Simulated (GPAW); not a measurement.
# Bands by layer and vacuum level of trilayer ABC graphene, part 5 of 5

How far below the vacuum do the levels of trilayer ABC graphene lie, and where along the normal do they sit?

What experiments report for this system:
- Work function, 3 ML region: 4.45 eV (threshold X-PEEM, erfc fit, Schottky corrected; furnace (CCS) grown on 6H-SiC(000-1), 3 ML region; local micron-scale region on SiC; graphene electron-doped by interface charge transfer; Schottky-corrected threshold). “Microscopic correlation between chemical and electronic states in epitaxial graphene on SiC(000-1)”, 2011, arxiv:1104.1359.

GPAW 26.7.0; DFT, PBEsol, PAW datasets of GPAW, plane waves, scalar-relativistic.

So far, work function, upper face (eV): step 3 (relaxing the atoms) 4.33; step 4 (layer-resolved bands, DOS and potential) 4.33. Also gap on the k-mesh (eV): step 2 (the crystal that the slab is cut from) 0.765.

## Step 6: Other settings

This step: DFT, PBEsol, PAW datasets of GPAW, plane waves, scalar-relativistic; changed: kpts = [12, 12, 1] (GPAW 26.7.0).

Other settings are tried.

run.py

```python
import json
import numpy as np
from ase import Atoms
from ase.parallel import paropen
from gpaw import GPAW, PW, FermiDirac, Mixer, MixerDif, setup_paths

setup_paths.insert(0, '.')
atoms = Atoms(['C', 'C', 'C', 'C', 'C', 'C'],
              cell=[[2.456057, 0.0, 0.0], [-1.228029, 2.127008, 0.0], [0.0, 0.0, 21.747575]],
              scaled_positions=[[-0.0, -0.0, 0.653956], [0.333333, 0.666667, 0.653922], [0.333333, 0.666667, 0.500036], [0.666667, 0.333333, 0.499964], [0.666667, 0.333333, 0.346078], [0.0, 0.0, 0.346044]],
              pbc=(True, True, True))
params = dict(mode=PW(500),
              xc='PBEsol',
              kpts={'size': (12, 12, 1), 'gamma': True},
              occupations=FermiDirac(0.05),
              nbands=-8,
              maxiter=200,
              txt='gs.txt',
              mixer=Mixer(0.05, 8, 80))
atoms.calc = calc = GPAW(**params)
atoms.get_potential_energy()
ef = calc.get_fermi_level()
nk, ns = len(calc.get_ibz_k_points()), calc.get_number_of_spins()
out = dict(free=atoms.get_potential_energy(force_consistent=True), ef=ef, nel=calc.get_number_of_electrons(), cell=atoms.cell[:], frac=atoms.get_scaled_positions(wrap=False),
           eig=[[calc.get_eigenvalues(k, s) for k in range(nk)] for s in range(ns)], forces=atoms.get_forces(apply_constraint=False))
out['v'] = calc.get_electrostatic_potential().mean(axis=(0, 1))
dos = calc.dos(shift_fermi_level=False)
e = ef + np.arange(-30, 12, 0.05)
out['e'], out['dos'] = e - ef, dos.raw_dos(e, width=0.15)
with paropen('out.json', 'w') as f:
    json.dump(out, f, default=lambda a: a.tolist())
```

Command:

```bash
gpaw-setup -f PBEsol C > setup.log
OMP_NUM_THREADS=1 mpirun -n 4 gpaw python run.py > run.log
```

Numbers of over 12 decimals in the logs are rounded to 6 here.

Output:

```text
__  _  _
 | _ |_)|_||  |
 |__||  | ||/\| - 26.7.0

units:  Angstrom and eV
cores:  4
OpenMP: True

Versions:

Paths:

Git-hashes:

OMP_NUM_THREADS: 1

Environment variables:
  GPAW_CPUPY:          False
  GPAW_DEBUG:          False
  GPAW_MPI_BACKEND:    cgpaw
  GPAW_MPI_OPTIONS:    None
  GPAW_NO_C_EXTENSION: False
  GPAW_NO_GPU_MPI:     False
  GPAW_TRACE:          False
  GPAW_USE_GPUS:       False

Input parameters:
  mode=PW(ecut=500.0),
  kpts=MonkhorstPack(size=(12, 12, 1), gamma=True),
  maxiter=200,
  mixer=Pulay(name='pulay', nmaxold=8, beta=0.05, weight=80, sigma=0.015, g_ss=None),
  nbands=-8,
  occupations=Occupations(name='fermi-dirac', width=0.05, fixmagmom=False),
  xc=XC(name='PBEsol')

Diagonalizing LCAO Hamiltonian
Converting LCAO to pw mode

       CC

        C  C

       C   C

Atoms  # Å, Bohr magnetons
|   | symbol |         x |        y |         z |    initial magnetic moments |
|---|--------|-----------|----------|-----------|-----------------------------|
| 0 |      C |  0.000000 | 0.000000 | 14.221957 | ( 0.0000,  0.0000,  0.0000) |
| 1 |      C | -0.000002 | 1.418006 | 14.221218 | ( 0.0000,  0.0000,  0.0000) |
| 2 |      C | -0.000002 | 1.418006 | 10.874570 | ( 0.0000,  0.0000,  0.0000) |
| 3 |      C |  1.228030 | 0.709002 | 10.873005 | ( 0.0000,  0.0000,  0.0000) |
| 4 |      C |  1.228030 | 0.709002 |  7.526357 | ( 0.0000,  0.0000,  0.0000) |
| 5 |      C |  0.000000 | 0.000000 |  7.525618 | ( 0.0000,  0.0000,  0.0000) |

Unit cell  # Å
| periodic |         x |        y |         z |   lengths |     angles |
|----------|-----------|----------|-----------|-----------|------------|
|      yes |  2.456057 | 0.000000 |  0.000000 |  2.456057 |  90.000000 |
|      yes | -1.228029 | 2.127008 |  0.000000 |  2.456057 |  90.000000 |
|      yes |  0.000000 | 0.000000 | 21.747575 | 21.747575 | 120.000007 |

Number of symmetries: 2
Symmetry operations  # r_c * U_cc + t_c -> r_c
|   | kind |            matrix            |
|---|------|------------------------------|
| 0 |  E   |  1, 0, 0,  0, 1, 0,  0, 0, 1 |
| 1 |  i   | -1, 0, 0,  0,-1, 0,  0, 0,-1 |

BZ-sampling:
  Number of BZ points: 144
  Number of IBZ points: 74

  Monkhorst-Pack size: [12, 12, 1]
  Monkhorst-Pack shift: [0.041667, 0.041667, 0.0]

K-points  # in reciprocal-cell coordinates
|     |                                coordinates |     weight |
|-----|--------------------------------------------|------------|
|   0 | ( -0.00000000,  -0.00000000,   0.00000000) | 0.00694444 |
|   1 | ( -0.00000000,   0.08333333,   0.00000000) | 0.01388889 |
|   2 | ( -0.00000000,   0.16666667,   0.00000000) | 0.01388889 |
|   3 | ( -0.00000000,   0.25000000,   0.00000000) | 0.01388889 |
|   4 | ( -0.00000000,   0.33333333,   0.00000000) | 0.01388889 |
|   5 | ( -0.00000000,   0.41666667,   0.00000000) | 0.01388889 |
|   6 | ( -0.00000000,   0.50000000,   0.00000000) | 0.00694444 |
|   7 | (  0.08333333,  -0.41666667,   0.00000000) | 0.01388889 |
|   8 | (  0.08333333,  -0.33333333,   0.00000000) | 0.01388889 |
|   9 | (  0.08333333,  -0.25000000,   0.00000000) | 0.01388889 |
| ... |                                            |            |
|  73 | (  0.50000000,   0.50000000,   0.00000000) | 0.00694444 |

Plane wave coefficients: 2938
Cutoff: 500.0 eV

Spin-components: 1 (collinear spins)
Bands:           20
Projectors:      30
Spin-degeneracy: 2
Datatype:        complex128

  Storage: CPU
  Wave functions: 69_074_560 bytes (17_268_640 per core)
  Projectors: 69_074_560 bytes (17_268_640 per core)

Parallelization:
  kpt:    4
  domain: 1
  band:   1

Density:
  Valence electrons: 24.0
  Components: 1
  Grid points: [ 14  14 120]
  Charge: 0.0  # |e|

Potential:
  Grid points: [ 14  14 120]

species:
  C:
    name:    Carbon
    Z:       6.0
    valence: 4
    core:    2
    charge:  0.0  # [|e|]
    compensation charges:
      type: gauss
      rc: 0.20  # [Å]
      lmax: 2
    cutoffs:
      filter: 1.14  # [Å]
      core: 1.14  # [Å]
    projectors
    | kind |    occ | energy [eV] | rcut [Å] |
    |------|--------|-------------|----------|
    |   2s |  2.000 |     -13.648 |    0.635 |
    |   2p |  2.000 |      -5.232 |    0.635 |
    |    s |        |      13.563 |    0.635 |
    |    p |        |      21.979 |    0.635 |
    |    d |        |       0.000 |    0.635 |

    Using partial waves for C as LCAO basis

Reference energy: -6137.771792  # eV

eigensolver:
  PPCG
  Converge bands: occupied
  niter=2

density mixing:
  Pulay-Mixer
  Linear mixing parameters: 0.05
  Old densities: 8
  Fourier metric: weight=80, sigma=0.015

occupation numbers:
  Fermi-Dirac:
    width: 0.0500  # eV

poisson solver:
  ecut: 4000.0  # eV

xc functional:
  name: PBEsol with 2 nearest neighbor stencil

Initialization done in: 1.228 s

convergence criteria:
- Maximum [total energy] change in last 3 cyles: 0.0005 eV / valence electron
- Maximum integral of absolute [dens]ity change: 0.0001 electrons / valence electron
- Maximum integral of absolute [eigenst]ate change: 4e-08 eV^2 / valence electron
maximum number of iterations: 200

SCF iterations
|iter     |     time |      energy | eigst |  dens |
|---------|----------|-------------|-------|-------|
|iter:   1|       0s |  -60.882249 | +0.61 |       |
|iter:   2|       2s |  -60.519244 | -1.02 | -0.75 |
|iter:   3|       3s |  -57.900693 | -0.69 | -0.78 |
|iter:   4|       4s |  -57.760514 | -2.05 | -1.47 |
|iter:   5|       6s |  -57.781636 | -2.93 | -1.55 |
|iter:   6|       7s |  -57.782013 | -3.30 | -1.93 |
|iter:   7|       8s |  -57.781150c| -3.89 | -2.21 |
|iter:   8|       9s |  -57.781151c| -5.29 | -3.11 |
|iter:   9|      11s |  -57.781186c| -5.31 | -3.15 |
|iter:  10|      12s |  -57.781183c| -6.69 | -3.37 |
|iter:  11|      13s |  -57.781194c| -6.58 | -3.40 |
|iter:  12|      15s |  -57.781194c| -6.93 | -3.75 |
|iter:  13|      16s |  -57.781194c| -7.74c| -4.24c|

Converged in 13 steps
SCF loop duration: 17.058 s (1.312 s/step)
Energy contributions relative to reference atoms: (reference = -6137.771792)

Energy contributions:
  Kinetic:          57.060008
  Coulomb:         -57.754088
  Zero:              0.059881
  External:          0.000000
  Xc:              -57.146018
  Entropy:          -0.001955
  Spinorbit:         0.000000
  ----------------------------
  Free energy:     -57.782171
  Extrapolated:    -57.781194

dipole moment: (-4.857369, -8.413214, 0.000031)  # |e|*Ang

Fermi level: 0.541
Eigenvalues  # (at kpt = [-0.000, -0.000, 0.000])
| band index |      eig [eV] | occ [0-2] |
|------------|---------------|-----------|
|          0 |       -19.135 |     2.000 |
|        ... |               |           |
|          4 |        -7.194 |     2.000 |
|          5 |        -6.438 |     2.000 |
|          6 |        -2.451 |     2.000 |
|          7 |        -2.451 |     2.000 |
|          8 |        -2.446 |     2.000 |
|          9 |        -2.446 |     2.000 |
|         10 |        -2.434 |     2.000 |
|         11 |        -2.434 |     2.000 |
|         12 |         4.071 |     0.000 |
|         13 |         4.353 |     0.000 |
|         14 |         5.080 |     0.000 |
|         15 |         6.212 |     0.000 |
|         16 |         6.459 |     0.000 |
|         17 |         8.613 |     0.000 |
|         18 |         8.720 |     0.000 |
|         19 |         8.913 |     0.000 |

Gap: 0.019 eV
Transition (v -> c):
  (s=0, k=52, n=11, [0.33, 0.33, 0.00]) -> (s=0, k=52, n=12, [0.33, 0.33, 0.00])
No difference between direct/indirect transitions

Forces  # eV/Ang
|        x |        y |        z |
|----------|----------|----------|
| -0.00007 |  0.00009 |  0.02272 |  # C    0
|  0.00007 | -0.00009 |  0.02199 |  # C    1
|  0.00015 | -0.00004 |  0.00019 |  # C    2
| -0.00015 |  0.00004 | -0.00019 |  # C    3
| -0.00007 |  0.00009 | -0.02199 |  # C    4
|  0.00007 | -0.00009 | -0.02272 |  # C    5

Force computation time: 0.183  # s
```

Elapsed: 20 s, on 4 MPI ranks of Arm Neoverse V2, shared host.

The setting was moved on purpose (kpts = [12, 12, 1]), yet the run converged, and its energy lies within 1 meV an atom of the base run's, at the same geometry.

Side by side:

| quantity | this run | sound run | difference |
| --- | --- | --- | --- |
| free energy (eV) | -57.782 | -57.788 | 0.00598 |
| Fermi energy (eV) | 0.54085 | 0.54132 | -4.6e-4 |
| work function, upper face (eV) | 4.3274 | 4.3284 | -0.00100 |
| work function, lower face (eV) | 4.3274 | 4.3284 | -0.00100 |
| DOS at the Fermi level (states/eV/cell) | 0.21 | 0.093 | 0.117 |

## Step 7: Outcome

```yaml
work_function: 4.33 eV
```

In words: The Fermi level of trilayer ABC graphene lies 4.33 eV below the vacuum. No difference from the measured values is worked out, since they weren't matched one to one with these outputs. The in-plane lattice is the parent's, not this functional's own. Small or evenly spaced maxima in the DOS and spectra can be ripples of the k-mesh.

[Logs are printed without paths, hosts, clocks, repeated set-up lines and the standing remarks that a program may print on its own settings, such as how far it seeks lower states.]

[Hosts, paths, dates, database ids (printed as entryN), source tags and the programs' standing remarks are cut or masked in the printed files.]

[Maps of the electrostatic potential energy from the unnamed code leave out the sawtooth potential of an applied field or a dipole correction, so their vacuum need not be flat; work functions include it.]
